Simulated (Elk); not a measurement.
# AgI: convergence and level of theory in optics, part 2 of 2

Aim: to see which settings the spectrum of AgI depends on, and what each costs. The cell comes from an older database entry, whose edges can differ from later determinations, mostly by under a per cent.

Elk 11.2.3 (patched build); DFT, LDA, all-electron APW+lo, Dirac cores, scalar-relativistic bands, independent-particle optical response without local fields.

So far. Step 9 (Functional TB-mBJ): ε∞ goes from 6.21 to 4.01, at 8.2 times the base run's time with the bands' step included (this step alone took 1.6 s, against 1.3 s). Step 10 (RPA with local fields, TB-mBJ): Against “functional TB-mBJ”: ε∞ goes from 4.01 to 3.48 and the main peak, at 7.42 eV before, now lies at 6.46 eV (another peak of like height takes the lead), at 4.5 times that run's time with the bands' step included (this step alone took 7.5 min, against 1.6 s).

The database entry behind the starting cell differs from later determinations by our own check (about 0.3 % short), so it need not match the best structure at ambient conditions.

### Step 11. Bootstrap kernel, TB-mBJ

This step: DFT, mBJ, all-electron APW+lo, Dirac cores, scalar-relativistic bands, linear-response TDDFT with the bootstrap kernel, optical limit (Elk 11.2.3 (patched build)).

elk.in reads:

```
tasks
  320

fxctype
  210

gmaxrf
  2.0

optcomp
  1 1

xctype
  100 208 12

metagga
  .true.

nempty
  12

lorbcnd
  .true.

rgkmax
  7.0

swidth
  0.0055124

wplot
  400 100 0
  0.0 0.58799

sppath
  './'

avec
  0.000000000000 6.116098602351 6.116098602351
  6.116098602351 0.000000000000 6.116098602351
  6.116098602351 6.116098602351 0.000000000000

atoms
  2
  'I.in'
  1
  0.750000000000 0.750000000000 0.750000000000   0.000 0.000 0.000
  'Ag.in'
  1
  0.000000000000 0.000000000000 0.000000000000   0.000 0.000 0.000

ngridk
  9 9 9
```

Launch:

```
$ OMP_NUM_THREADS=4 elk
```

The job ended after 7.5 min (4 threads of Arm Neoverse V1, shared host; peak memory 0.16 GiB; 29 min of CPU time).

Read-outs, printed or worked out from the files:

```
electronic dielectric constant ε∞, mean over x, y and z (by symmetry where fewer were run) : 4.003
main peak of Im epsilon, first axis                                                        : 6.199 eV
```

TB-mBJ gaps from this build of Elk lie 0.1 to 0.25 eV off published all-electron values in test cases.

The Im ε has structure finer than the step of the table below, so its rows give means over 0.5 eV, whole bins alone (the curve runs from 0.0400 to 16.0 eV). Peaks (eV: height): RPA with local fields, TB-mBJ 5.08: 3.10, 6.44: 4.80, 7.64: 4.43, 8.92: 3.61; bootstrap kernel, TB-mBJ 5.00: 5.11, 6.20: 6.16, 7.44: 4.81.

The runs together. The Im ε by photon energy; means over each step:

```
photon energy (eV)  RPA with local fields, TB-mBJ  bootstrap kernel, TB-mBJ
               0.5                        0.00857                    0.0127
               1.0                         0.0182                    0.0272
               1.5                         0.0305                    0.0463
               2.0                         0.0492                    0.0768
               2.5                         0.0924                     0.151
               3.0                          0.265                     0.465
               3.5                          0.672                      1.22
               4.0                          0.952                      1.81
               4.5                           1.72                      3.22
               5.0                           2.55                      4.27
               5.5                           2.36                      3.73
               6.0                           3.45                      5.27
               6.5                           4.42                      4.99
               7.0                           3.44                      3.85
               7.5                           4.21                      4.49
               8.0                           3.68                      3.51
               8.5                           3.21                      3.16
               9.0                           3.49                      3.11
               9.5                           2.58                      2.09
              10.0                           2.10                      1.89
              10.5                           2.01                      1.78
              11.0                           1.74                      1.57
              11.5                           1.70                      1.52
              12.0                           1.50                      1.35
              12.5                           1.26                      1.13
              13.0                           1.10                      1.00
              13.5                           1.01                     0.933
              14.0                          0.893                     0.837
              14.5                          0.881                     0.855
              15.0                          0.998                     0.977
              15.5                           1.11                      1.05
```

Against “RPA with local fields, TB-mBJ”: ε∞ goes from 3.48 to 4.00 and the main peak goes from 6.46 to 6.20 eV, at about the same cost with the bands' step included (this step alone took 7.5 min, against 7.5 min).

### Step 12. Ground state with TB-mBJ and spin-orbit coupling

This step: DFT, mBJ, all-electron APW+lo, Dirac cores, scalar-relativistic bands with second-variational spin-orbit coupling, ground state (Elk 11.2.3 (patched build)).

Edit elk.in of step 11 so:

```diff
@@ -1,12 +1,4 @@
 tasks
-  320
-
-fxctype
-  210
-
-gmaxrf
-  2.0
-
-optcomp
-  1 1
+  1
+  120
 
@@ -27,8 +19,16 @@
 
+spinorb
+  .true.
+
+cmagz
+  .true.
+
 swidth
-  0.0055124
+  0.0018375
 
-wplot
-  400 100 0
-  0.0 0.58799
+maxscl
+  100
+
+epsengy
+  1e-05
```

Launch:

```
$ OMP_NUM_THREADS=4 elk
```

It took 5.2 min on 4 threads; peak memory 0.65 GiB.

This step gave:

| Item | Value |
| --- | --- |
| Fermi energy | 4.195 eV |
| gap on the k-mesh | 2.760 eV |
| direct gap on the mesh | 2.760 eV |
| total moment | 2.12e-20 μB |

With TB-mBJ and spin-orbit coupling the gap on the mesh is 2.76 eV, against 1.05 eV in the first ground state.

### Step 13. Spin-orbit coupling, TB-mBJ

Spin-orbit coupling splits p, d and f bands, most on heavy atoms, and doubles the states to solve for.

This step: DFT, mBJ, all-electron APW+lo, Dirac cores, scalar-relativistic bands with second-variational spin-orbit coupling, independent-particle optical response without local fields (Elk 11.2.3 (patched build)).

Edit elk.in of step 12 so:

```diff
@@ -1,4 +1,6 @@
 tasks
-  1
-  120
+  121
+
+optcomp
+  1 1
 
@@ -26,9 +28,7 @@
 swidth
-  0.0018375
+  0.0055124
 
-maxscl
-  100
-
-epsengy
-  1e-05
+wplot
+  400 100 0
+  0.0 0.58799
```

Launch:

```
$ OMP_NUM_THREADS=4 elk
```

Elapsed: 4.9 s, on 4 threads; peak memory 0.07 GiB.

Numbers from this step:

```
electronic dielectric constant ε∞, mean over x, y and z (by symmetry where fewer were run) : 4.042
main peak of Im epsilon, first axis                                                        : 7.362 eV
```

TB-mBJ gaps from this build of Elk lie 0.1 to 0.25 eV off published all-electron values in test cases.

The Im ε has structure finer than the step of the table below, so its rows give means over 0.5 eV, whole bins alone (the curve runs from 0 to 16.0 eV). Peaks (eV: height): functional TB-mBJ 5.08: 3.27, 6.44: 6.51, 7.44: 7.45; spin-orbit coupling, TB-mBJ 6.40: 6.16, 7.36: 7.19.

The runs together. The Im ε by photon energy; means over each step:

```
photon energy (eV)  functional TB-mBJ  spin-orbit coupling, TB-mBJ
               0.5             0.0102                       0.0106
               1.0             0.0215                       0.0225
               1.5             0.0357                       0.0377
               2.0             0.0566                       0.0614
               2.5              0.102                        0.133
               3.0              0.272                        0.346
               3.5              0.670                        0.666
               4.0              0.973                         1.08
               4.5               1.80                         1.86
               5.0               2.71                         2.71
               5.5               2.64                         2.82
               6.0               4.39                         4.73
               6.5               5.94                         5.67
               7.0               5.41                         5.61
               7.5               6.97                         6.74
               8.0               5.56                         5.38
               8.5               5.13                         4.89
               9.0               4.19                         4.19
               9.5               2.64                         2.73
              10.0               2.69                         2.61
              10.5               2.26                         2.28
              11.0               2.08                         2.00
              11.5               1.75                         1.82
              12.0               1.45                         1.44
              12.5               1.14                         1.19
              13.0               1.06                         1.06
              13.5               1.04                         1.05
              14.0              0.971                        0.974
              14.5               1.05                         1.04
              15.0               1.06                         1.02
              15.5              0.876                        0.897
```

Against “functional TB-mBJ”: ε∞ goes from 4.01 to 4.04 and the main peak goes from 7.42 to 7.36 eV, at 2.5 times that run's time with the bands' step included (this step alone took 4.9 s, against 1.6 s).

### Step 14. The ladder

Times include the step that made the bands; memory is that of the last step alone.

Times are for 4 threads of Arm Neoverse V1, shared host. The runs compared:

```
no.                            run  electronic dielectric constant ε∞, mean over x, y and z (by symmetry where fewer were run)     time  memory (GiB)
  1          independent particles                                                                                       6.208     15 s          0.04
  2          RPA with local fields                                                                                       5.598  4.8 min          0.13
  3               bootstrap kernel                                                                                       6.265  4.5 min          0.13
  4                 functional PBE                                                                                       5.687     20 s          0.04
  5              functional TB-mBJ                                                                                       4.014  2.1 min          0.06
  6  RPA with local fields, TB-mBJ                                                                                       3.481  9.6 min          0.17
  7       bootstrap kernel, TB-mBJ                                                                                       4.003  9.6 min          0.16
  8    spin-orbit coupling, TB-mBJ                                                                                       4.042  5.2 min          0.07
```

### Step 15. Summary of results

* electronic dielectric constant ε∞, mean over x, y and z (by symmetry where fewer were run) (independent particles): 6.21

ε∞ moves most in “RPA with local fields, TB-mBJ” (-44 %), “bootstrap kernel, TB-mBJ, local fields included” (-36 %) and “functional TB-mBJ” (-35 %). It changes by under 1 % in “bootstrap kernel, local fields included” and “spin-orbit coupling, TB-mBJ, against functional TB-mBJ”. On the mesh the gap is 1.05 eV and the least direct gap 1.05 eV. With PBE the gap on the mesh is 1.31 eV, against 1.05 eV in the first ground state. With TB-mBJ the gap on the mesh is 2.96 eV, against 1.05 eV in the first ground state. With TB-mBJ and spin-orbit coupling the gap on the mesh is 2.76 eV, against 1.05 eV in the first ground state. Across the runs of step 14 the electronic dielectric constant ε∞, mean over x, y and z (by symmetry where fewer were run) runs from 3.48 (RPA with local fields, TB-mBJ) to 6.27 (bootstrap kernel), while the wall time spans a factor of 37. In the base spectrum excitons and phonon-assisted transitions are missing, and so are local fields; LDA gaps are as a rule too small, which pulls the onset down and ε∞ up. Long-range and bootstrap kernels model the attraction of electron and hole only roughly. Spin-orbit coupling is left out of the base run although heavy atoms are present. In the base run the sum runs over mesh points 0.19 Å⁻¹ apart with no interpolation, so peaks are partly noise of the mesh; over so small a direct gap single mesh points weigh heavily, so ε∞, n and their changes from run to run can be far off.

[Machine, clock and banner lines and Python warnings are left out of the logs.]

[Logs are printed without paths, hosts, clocks, repeated set-up lines and the standing remarks that a program may print on its own settings, such as how far it seeks lower states.]

[Hosts, paths, dates, database ids (printed as entryN), source tags and the programs' standing remarks are cut or masked in the printed files.]
